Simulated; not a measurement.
## MnGa2S4 (I-4): the host for defect calculations

Aim: the runs on the perfect crystal MnGa2S4 (I-4) that a defect calculation needs first.

Program: an electronic-structure code. Level of theory: plane-wave PAW DFPT, PBEsol+U; dielectric tensors, Born charges and zone-centre modes of the host; PAW set soft_1, in the first sound run; inputs show where later runs differ. Results are calculated unless marked as measured.

This is a report of a sequence of runs, with most program output left out.

### 1. The starting structure

It takes space group I-4 (No. 82, tetragonal). Conventional cell: a = 5.447 Å, b = 5.447 Å, c = 10.201 Å, α = 90.00°, β = 90.00°, γ = 90.00°. Nearest to Mn lie 4 S at 2.44 Å. Ga has 4 S at 2.29 Å nearest. Nearest to Ga lie 4 S at 2.28 Å. Nearest to S lie 2 Ga at 2.28 to 2.29 Å and 1 Mn at 2.44 Å. Farther neighbours and most contacts between anions are not listed.

### 2. Dielectric tensors of the host

The response to a uniform electric field gives the electronic dielectric tensor.

File eps/input.yaml:

```yaml
crystal:
  lattice:
    - [-2.7234751218, 2.7234751218, 5.1006299046]
    - [2.7234751218, -2.7234751218, 5.1006299046]
    - [2.7234751218, 2.7234751218, -5.1006299046]
  atoms:
    - { symbol: Mn, position: [0.25, 0.75, 0.5], spin: 5.0 }
    - { symbol: Ga, position: [0.75, 0.25, 0.5] }
    - { symbol: Ga, position: [0.5, 0.5, 0.0] }
    - { symbol: S, position: [0.3747461618, 0.881705084, 0.0246617582] }
    - { symbol: S, position: [0.118294916, 0.1429566743, 0.4930410779] }
    - { symbol: S, position: [0.6499155964, 0.6252538382, 0.5069589221] }
    - { symbol: S, position: [0.8570433257, 0.3500844036, 0.9753382418] }
magnetization:
  spin_polarized: true
  initial_magnetization: 5
  spin_locking: { lock_magnetization: hard }
basis:
  ecutwfc: 420
hamiltonian:
  xc: pbesol
  hubbard:
    sites: [{ species: Mn, l: d, u_eff: 4.0 }]
    projectors: ortho-atomic
  pseudopotentials: { kind: paw, paw: { folder: soft_1 }, xc_functional: pbe }
kpoints:
  mp_grid: { grid: [6, 6, 6] }
scf:
  occupations: { method: fixed }
  max_iter: 100
phonons:
  method: dfpt
  dielectric: true
  rigid_motions: translations
```

Started as:

```bash
$ dft run input.yaml --threads 4 --pin off --max-ram 9420MiB --backend cpu --events-out ev --progress --plain --runs-dir out
```

Wall time 10 min (4 threads of Arm Neoverse V2, shared host); peak memory 5 GiB; 40 min of CPU time.

Numbers from this step:

```
total moment                          : 5.000 μB
integral of the absolute spin density : 5.082 μB
site moments                          : 4.311, 0.01308, 0.01205, 0.01123, 0.01123, 0.01123, 0.01123 μB
spin contamination                    : 0.01801
```

Electronic dielectric tensor:

```
5.86 0.00 0.00
0.00 5.86 0.00
0.00 0.00 5.97
```

Static dielectric tensor:

```
8.61 0.00 0.00
0.00 8.61 0.00
0.00 0.00 9.25
```

Site moment by atom:

| atom | site moment (μB) |
| --- | --- |
| Mn1 | 4.31 |
| Ga2 | 0.01 |
| Ga3 | 0.01 |
| S4 | 0.01 |
| S5 | 0.01 |
| S6 | 0.01 |
| S7 | 0.01 |

The principal values of the electronic dielectric tensor are 5.86, 5.86 and 5.97. The principal values of the static dielectric tensor are 8.61, 8.61 and 9.25.

### 3. Defect free supercell relaxed in its symmetry

This cell, the one that will hold the defects, is built from the relaxed host. Its coarser k-points can move the atoms a little, so it is relaxed from the symmetric sites, as the reference for the test of stability.

This step: plane-wave PAW DFT, PBEsol+U; relaxation of the defect-free supercell in its symmetry; PAW set soft_1.

System of this step: MnGa2S4 (I-4). The cell holds 56 atoms: 8 Mn, 16 Ga and 32 S. Cell: a = 12.783 Å, b = 12.783 Å, c = 12.783 Å, α = 129.6°, β = 129.6°, γ = 74.1°.

File pristine.symmetric/input.yaml:

```yaml
crystal:
  lattice:
    - [-5.4469502436, 5.4469502436, 10.2012598092]
    - [5.4469502436, -5.4469502436, 10.2012598092]
    - [5.4469502436, 5.4469502436, -10.2012598092]
  atoms:
    - { symbol: Mn, position: [0.125, 0.375, 0.25], spin: 5.0 }
    - { symbol: Ga, position: [0.375, 0.125, 0.25] }
    - { symbol: Ga, position: [0.25, 0.25, 0.0] }
    - { symbol: S, position: [0.1873730809, 0.440852542, 0.0123308791] }
    - { symbol: S, position: [0.059147458, 0.0714783372, 0.246520539] }
    - { symbol: S, position: [0.3249577982, 0.3126269191, 0.253479461] }
    - { symbol: S, position: [0.4285216628, 0.1750422018, 0.4876691209] }
    - { symbol: Mn, position: [0.125, 0.375, 0.75], spin: 5.0 }
[... 44 atom lines left out ...]
    - { symbol: S, position: [0.6873730809, 0.940852542, 0.5123308791] }
    - { symbol: S, position: [0.559147458, 0.5714783372, 0.746520539] }
    - { symbol: S, position: [0.8249577982, 0.8126269191, 0.753479461] }
    - { symbol: S, position: [0.9285216628, 0.6750422018, 0.9876691209] }
magnetization:
  spin_polarized: true
  initial_magnetization: 40
  spin_locking: { lock_magnetization: hard }
basis:
  ecutwfc: 420
  xc_grid: 2
hamiltonian:
  xc: pbesol
  hubbard:
    sites: [{ species: Mn, l: d, u_eff: 4.0 }]
    projectors: ortho-atomic
  pseudopotentials: { kind: paw, paw: { folder: soft_1 }, xc_functional: pbe }
kpoints:
  mp_grid: { grid: [1, 1, 1] }
scf:
  occupations: { method: fermi_dirac, width: 0.01 }
  max_iter: 100
  lower_state_search: "off"
output:
  forces: true
relax:
  f_tol: 0.015
  max_steps: 60
  escape_saddle: false
checkpoint:
  write: "../pristine.symmetric.run"
  compress: false
  write_wavefunctions: false
  write_every: 100000
```

Wall time 33 s (4 threads); peak memory 2.6 GiB.

Hardly anything moved in the relaxation; the energy changed by under 0.2 meV an atom.

Numbers from this step:

```
total moment                          : 40 μB
integral of the absolute spin density : 40.65 μB
spin contamination                    : 0.1479
```

Site moment by element, in μB:

| element | atoms | mean | spread (r.m.s.) | least | largest |
| --- | --- | --- | --- | --- | --- |
| Mn | 8 | 4.31 | 0.00 | 4.31 | 4.31 |
| Ga | 16 | 0.01 | 0.00 | 0.01 | 0.01 |
| S | 32 | 0.01 | 0.00 | 0.01 | 0.01 |

The atoms farthest from the mean of their element:

| atom | x, y, z (Å) | site moment (μB) |
| --- | --- | --- |
| Ga51 | 2.72, 5.45, 7.65 | 0.01 |
| Ga9 | 2.72, 5.45, -2.55 | 0.01 |
| Ga52 | 2.72, 2.72, 10.20 | 0.01 |
| Ga2 | 0.00, 2.72, 2.55 | 0.01 |
| Ga24 | 5.45, 0.00, 5.10 | 0.01 |
| Ga16 | 2.72, 0.00, 7.65 | 0.01 |
| Ga31 | -2.72, 2.72, 10.20 | 0.01 |
| Ga3 | 0.00, 0.00, 5.10 | 0.01 |

### 4. Defect free supercell relaxed from displaced atoms

This step: plane-wave PAW DFT, PBEsol+U; relaxation of the defect-free supercell from random displacements, a test of the host's stability; PAW set soft_1.

pristine.rattled/input.yaml, as its differences from pristine.symmetric/input.yaml of step 3:

```diff
@@ -85,6 +85,6 @@
   f_tol: 0.015
-  max_steps: 60
-  escape_saddle: false
+  max_steps: 120
+  random_displacement: { amplitude: 0.06, seed: 629 }
 checkpoint:
-  write: "../pristine.symmetric.run"
+  write: "../pristine.rattled.run"
   compress: false
```

Elapsed: 70 s, on 4 threads; peak memory 2.6 GiB; 4.6 min of CPU time.

The steps of the relaxation:

| step | energy less that of the first step (eV) | largest force component (eV/Å) |
| --- | --- | --- |
| 1 | 0.0000 | 1.0582 |
| 2 | -0.8193 | 0.5161 |
| 3 | -0.9745 | 0.0392 |
| 4 | -0.9765 | 0.0015 |

Numbers from this step:

```
spin contamination : 0.1477
```

The relaxation ends 17 meV an atom lower than the displaced start, with a largest force component of 0.0015 eV/Å.

### 5. Host on a dense mesh

This step: plane-wave PAW DFT, PBEsol+U; single point of the defect-free host, a test of the k-point sampling; PAW set soft_1.

System of this step: MnGa2S4 (I-4). It takes space group I-4 (No. 82, tetragonal). The conventional cell has a = 5.447 Å, b = 5.447 Å, c = 10.201 Å, α = 90.00°, β = 90.00°, γ = 90.00°. Nearest to Mn lie 4 S at 2.44 Å. Nearest to Ga lie 4 S at 2.29 Å. Nearest to Ga lie 4 S at 2.28 Å. Nearest to S lie 2 Ga at 2.28 to 2.29 Å and 1 Mn at 2.44 Å. Farther neighbours and most contacts between anions are not listed.

dense/input.yaml, as its differences from eps/input.yaml of step 2:

```diff
@@ -19,2 +19,3 @@
   ecutwfc: 420
+  xc_grid: 2
 hamiltonian:
@@ -26,9 +27,11 @@
 kpoints:
-  mp_grid: { grid: [6, 6, 6] }
+  mp_grid: { grid: [7, 7, 7] }
 scf:
-  occupations: { method: fixed }
+  occupations: { method: fermi_dirac, width: 0.01 }
   max_iter: 100
-phonons:
-  method: dfpt
-  dielectric: true
-  rigid_motions: translations
+  lower_state_search: "off"
+checkpoint:
+  write: "../dense.run"
+  compress: false
+  write_wavefunctions: false
+  write_every: 100000
```

Elapsed: 19 s, on 4 threads; peak memory 0.87 GiB.

This step gave:

```yaml
total_moment: 5.000 μB
integral_of_the_absolute_spin_density: 5.082 μB
spin_contamination: 0.01801
```

### 6. Defect free supercell at the zone centre

The supercell is run at the zone centre, to see how far that sampling misses the dense mesh.

System of this step: MnGa2S4 (I-4). The cell holds 56 atoms: 8 Mn, 16 Ga and 32 S. Cell: a = 12.783 Å, b = 12.783 Å, c = 12.783 Å, α = 129.6°, β = 129.6°, γ = 74.1°.

pristine.sampling_gamma/input.yaml, as its differences from pristine.rattled/input.yaml of step 4:

```diff
@@ -81,10 +81,4 @@
   lower_state_search: "off"
-output:
-  forces: true
-relax:
-  f_tol: 0.015
-  max_steps: 120
-  random_displacement: { amplitude: 0.06, seed: 629 }
 checkpoint:
-  write: "../pristine.rattled.run"
+  write: "../pristine.sampling_gamma.run"
   compress: false
```

Wall time 20 s (4 threads); peak memory 2.7 GiB; 78 s of CPU time.

This step gave:

* total moment: 40 μB
* integral of the absolute spin density: 40.65 μB
* spin contamination: 0.1482

### 7. Defect free supercell at the quarter point

The supercell is run at one point off the zone centre, to see how far that sampling misses the dense mesh.

pristine.sampling_quarter/input.yaml, as its differences from pristine.sampling_gamma/input.yaml of step 6:

```diff
@@ -76,3 +76,3 @@
 kpoints:
-  mp_grid: { grid: [1, 1, 1] }
+  mp_grid: { grid: [1, 1, 1], shift: [0.25, 0.25, 0.25] }
 scf:
@@ -82,3 +82,3 @@
 checkpoint:
-  write: "../pristine.sampling_gamma.run"
+  write: "../pristine.sampling_quarter.run"
   compress: false
```

Run time: 44 s. Hardware: 4 threads; peak memory 4.2 GiB.

Numbers from this step:

| Item | Value |
| --- | --- |
| integral of the absolute spin density | 40.62 μB |
| spin contamination | 0.1408 |

### 8. What came out

* electronic dielectric constant: principal values (5.86, 5.86, 5.97)
* static dielectric constant: principal values (8.61, 8.61, 9.25)
* supercell relaxed in its symmetry less the displaced and relaxed one: 0.000 eV
* energy an atom at the zone centre alone less that on the dense mesh: 0.013 eV
* energy an atom at one point at (¼, ¼, ¼) less that on the dense mesh: 0.004 eV

**Reading.** Step 4: The energy fell by 0.977 eV from the randomly displaced start; against the sites as typed, S41 ends farthest off, by 0.01 Å, once the mean shift is taken out. The displaced cell ends within 0.01 eV of the symmetric one relaxed in its symmetry, so no lower structure shows in this supercell. The k-mesh can miss the band edges, so this gap is an upper bound at this level. All at zero temperature.

[Logs are printed without paths, hosts, clocks, repeated set-up lines and the standing remarks that a program may print on its own settings, such as how far it seeks lower states.]

[Hosts, paths, dates, database ids (printed as entryN), source tags and the programs' standing remarks are cut or masked in the printed files.]

[Runs of the host that timed out are not shown.]

[For some hosts the program warned that the k-mesh of the response run may be too coarse for force constants and the static dielectric constant; such warnings are not always shown.]
